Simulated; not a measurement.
# What goes wrong in a band-gap calculation: BaTiO3 (P4mm), part 2 of 2

A sound PBE run on BaTiO3 (P4mm) is set beside faulty ones.

DFT, PBE, plane waves, PAW.

So far. Step 2 (The sound run: PBE bands): The gap is indirect, with the least direct gap 0.35 eV higher.

## Step 5: Faulty input 3

input.yaml

```yaml
crystal:
  lattice:
    - [3.99048, 0.0, 0.0]
    - [0.0, 3.99048, 0.0]
    - [0.0, 0.0, 4.02303]
  atoms:
    - { symbol: Ba, position: [0.0, 0.0, 0.0] }
    - { symbol: Ti, position: [0.5, 0.5, 0.522] }
    - { symbol: O, position: [0.5, 0.5, 0.979] }
    - { symbol: O, position: [0.5, 0.0, 0.488] }
    - { symbol: O, position: [0.0, 0.5, 0.488] }
kpoints:
  mp_grid: { grid: [6, 6, 6] }
  band_path:
    path:
      - [0.0, 0.0, 0.0]
      - [0.0, 0.5, 0.0]
      - [0.5, 0.5, 0.0]
      - [0.0, 0.0, 0.5]
      - [0.0, 0.5, 0.5]
      - [0.5, 0.5, 0.5]
    npoints: 1
hamiltonian:
  xc: pbe
scf:
  occupations: { method: fermi_dirac, width: 0.02 }
  n_extra_bands: 5
  max_iter: 60
output:
  eigenvalues: true
  forces: true
  stress: true
basis:
  ecutwfc: 80
```

Launch:

```bash
dft run input.yaml --threads 3 --pin off --max-ram 92160MiB --backend cuda --events-out ev --progress --plain --runs-dir out --devices 1 --max-vram 13GiB
```

Numbers of over 12 decimals in the logs are rounded to 6 here.

What it wrote:

```text
Warning: basis.ecutwfc = 80 eV is below the records' recommended 420 eV, and the density's cutoff is lower with it unless basis.ecutrho_ratio is high enough to keep the records' density cutoff: compare with a run at a higher cutoff
[...]
GPUs: using 1 of 1 available (devices: 1).
[...]
GPU FFT provider: cuFFT
GPU libraries: cuBLAS 13.8.2, cuFFT 12.4.0, cuSOLVER 12.3.4
Crystal: 5 atoms, lattice volume = 64.062 Å³
Basis set: ecut = 80 eV, 93 PW (Γ), exchange–correlation on 24×24×24 points (8 copies of the dense FFT grid, shifted against one another)
Bands: 25, of which v1, the nominal top of the filled ones, is band 20 counted from 1 (19 counted from 0)
Symmetry: 8 space group operations
[...]
k-points: 40 of 216 (time reversal used)
[...]
GPU buffer pool allocated for 1728 grid points (all kernels)
GPU transforms: local potential and band sums: the whole-box path, slower on large boxes, on 12×12×12 (no pruned transform is built for box sides of 12 points)
[...]
SCF iter   1: F=—  HF=-9929.444071 eV  |F-HF|=—  |Δ(HF+E_count)|=         —  Δρ=6.60e-1  dr2=2.13e2  ethr=1.77e-3  ⟨swp⟩=4.6  Hψ=6247  notcnv=0
[...]
SCF iter  10: F=-9807.305442 eV  HF=-9807.305442 eV  |F-HF|=1.37e-8  |Δ(HF+E_count)|=   7.99e-8  Δρ=6.11e-6  dr2=2.69e-8  ethr=2.50e-10  ⟨swp⟩=2.1  Hψ=3004  notcnv=0
SCF 1 converged in 10 iterations: F = -9807.305442 eV  dr2 = 2.69e-8
[...]
NSCF: frozen V_eff on 6 k-points
SCF converged after 10 iterations
Free energy (F): -9807.305442 eV
[...]
Internal energy: -9807.304918 eV  (E = F + TS)
E sigma→0 (E₀):  -9807.305180 eV
Entropy (-TS):   -0.000525 eV (-0.105 meV/atom)
Fermi energy:    16.167728 eV
[...]
--- Forces (eV/Å), atoms counted from 1 ---
  atom   1  Ba     0.00000000     0.00000000     0.05302444
  atom   2  Ti     0.00000000    -0.00000000     5.33961259
  atom   3  O     -0.00000000     0.00000000    -6.78634175
  atom   4  O      0.00000000     0.00000000     0.70019094
  atom   5  O      0.00000000     0.00000000     0.70019094
  max |Σ_I F_I| component: 6.68e-3 eV/Å
--- Stress (GPa, compression-positive) ---
      -10.424757       0.000000       0.000000
        0.000000     -10.424757       0.000000
        0.000000       0.000000       5.384167
  P = ⅓ Tr σ = -5.1551 GPa (-51.551 kbar)
--- Band table (eV; the first three rows and the last of 40) ---
  k-point 0: bands = [... 16 lower, 13.5474, 14.4511, 14.4511, 14.6433, 16.9264, 17.4329, 17.4329, 18.6205, ... 1 higher]
  k-point 1: bands = [... 16 lower, 13.5126, 13.5126, 14.3964, 14.3964, 16.6120, 17.9441, 17.9441, 19.2444, ... 1 higher]
  k-point 2: bands = [... 16 lower, 11.8803, 12.3583, 13.6499, 13.6499, 16.0496, 18.2463, 19.0122, 19.0122, ... 1 higher]
  k-point 39: bands = [... 16 lower, 12.7303, 17.4818, 17.4818, 17.7512, 20.7846, 20.8029, 20.8029, 24.4820, ... 1 higher]
```

The job ended after 13 s (1 × NVIDIA H100 80GB HBM3 (shared by 6 runs) with 3 threads of AMD EPYC 7R13 (Zen 3), shared host; peak memory 0.95 GiB).

It printed:

| Item | Value |
| --- | --- |
| Fermi energy | 16.17 eV |
| pressure | -5.155 GPa |
| gap | -1.817 eV |
| least direct gap | 2.216 eV |

Question: What is the fault?

The run ended normally, though the input holds a fault or crude settings.

The fault: cutoff far too low. The basis can't hold the pseudo-orbitals, so levels and energy are far off. The gap by band count reads -1.82 eV (the bands overlap) against 1.86 eV.

## Step 6: Faulty input 4

Changes to input.yaml since step 5:

```diff
@@ -25,5 +25,4 @@
 scf:
-  occupations: { method: fermi_dirac, width: 0.02 }
-  n_extra_bands: 5
-  max_iter: 60
+  occupations: { method: fermi_dirac, width: 1.0 }
+  n_extra_bands: 18
 output:
@@ -32,3 +31 @@
   stress: true
-basis:
-  ecutwfc: 80
```

What it wrote:

```text
[...]
GPUs: using 1 of 1 available (devices: 1).
[...]
GPU FFT provider: cuFFT
GPU libraries: cuBLAS 13.8.2, cuFFT 12.4.0, cuSOLVER 12.3.4
Crystal: 5 atoms, lattice volume = 64.062 Å³
Basis set: ecut = 420 eV, 1245 PW (Γ), exchange–correlation on 54×54×54 points (8 copies of the dense FFT grid, shifted against one another)
Bands: 38, of which v1, the nominal top of the filled ones, is band 20 counted from 1 (19 counted from 0)
Symmetry: 8 space group operations
[...]
k-points: 40 of 216 (time reversal used)
[...]
GPU buffer pool allocated for 19683 grid points (all kernels)
[...]
SCF iter   1: F=—  HF=-10161.435200 eV  |F-HF|=—  |Δ(HF+E_count)|=         —  Δρ=5.43e-2  dr2=2.57e0  ethr=1.77e-3  ⟨swp⟩=11.6  Hψ=9299  notcnv=0
[...]
SCF iter   8: F=-10161.085127 eV  HF=-10161.085127 eV  |F-HF|=1.55e-8  |Δ(HF+E_count)|=   1.58e-7  Δρ=6.88e-6  dr2=3.29e-8  ethr=2.50e-10  ⟨swp⟩=5.8  Hψ=6093  notcnv=0
SCF 1 converged in 8 iterations: F = -10161.085127 eV  dr2 = 3.29e-8
[...]
SCF converged after 8 iterations
Free energy (F): -10161.085127 eV
[...]
Internal energy: -10156.580742 eV  (E = F + TS)
E sigma→0 (E₀):  -10158.832935 eV
Entropy (-TS):   -4.504385 eV (-900.877 meV/atom)
Fermi energy:    12.053181 eV
[...]
--- Forces (eV/Å), atoms counted from 1 ---
  atom   1  Ba     0.00000000    -0.00000000     0.13447379
  atom   2  Ti    -0.00000000    -0.00000000    -1.57343514
  atom   3  O      0.00000000    -0.00000000     1.31697075
  atom   4  O      0.00000000     0.00000000     0.06100535
  atom   5  O      0.00000000    -0.00000000     0.06100535
  max |Σ_I F_I| component: 2.01e-5 eV/Å
--- Stress (GPa, compression-positive) ---
       10.883875       0.000000       0.000000
        0.000000      10.883875       0.000000
        0.000000       0.000000      13.603385
  P = ⅓ Tr σ = 11.7904 GPa (117.904 kbar)
--- Band table (eV; the first three rows and the last of 40) ---
  k-point 0: bands = [... 16 lower, 9.0313, 9.9070, 9.9584, 9.9584, 13.0018, 13.3001, 13.3001, 15.2915, ... 14 higher]
  k-point 1: bands = [... 16 lower, 8.8245, 9.4038, 9.8646, 9.8646, 13.0437, 13.7003, 13.7003, 15.4397, ... 14 higher]
  k-point 2: bands = [... 16 lower, 8.4631, 8.6487, 9.6881, 9.6881, 13.1313, 14.4495, 14.4495, 15.4467, ... 14 higher]
  k-point 39: bands = [... 16 lower, 7.9918, 10.0769, 10.0769, 10.1985, 15.4067, 15.4230, 15.4230, 16.9443, ... 14 higher]
```

Run time: 11 s. Hardware: 1 × NVIDIA H100 80GB HBM3 (shared by 6 runs) with 3 threads; peak memory 0.93 GiB; 3.9 s of CPU time.

It printed:

| Quantity | Value |
| --- | --- |
| Fermi energy | 12.05 eV |
| pressure | 11.79 GPa |
| gap | 2.803 eV |
| least direct gap | 3.043 eV |

What is the fault?

The run ended normally, though the input holds a fault or crude settings.

The fault: smearing of electronvolts. Such a width moves electrons across the gap and changes the density. The gap by band count reads 2.80 eV against 1.86 eV.

## Step 7: Results

```json
{"sound run": "gap 1.86 eV", "too few SCF iterations": "not converged", "gap read at the zone centre alone": "converged, gap 0.52 eV", "cutoff far too low": "converged, gap -1.82 eV", "smearing of electronvolts": "converged, gap 2.80 eV"}
```

3 of the 4 faulty inputs ran to the end and printed a gap: a normal exit is no proof of a sound input, and warnings, forces and pressure in the log are worth a look.

[Paths, hosts, dates, memory and timing lines, banners, echoed tables and standing remarks are left out of the program output.]

[Logs are printed without paths, hosts, clocks, repeated set-up lines and the standing remarks that a program may print on its own settings, such as how far it seeks lower states.]

[Runs of the session that timed out or met a known fault of the program may be left out.]

[Cells called generated may have been cut or substituted from an entry of the Crystallography Open Database or the Materials Project.]

[Hosts, paths, dates, database ids (printed as entryN), source tags and the programs' standing remarks are cut or masked in the printed files.]
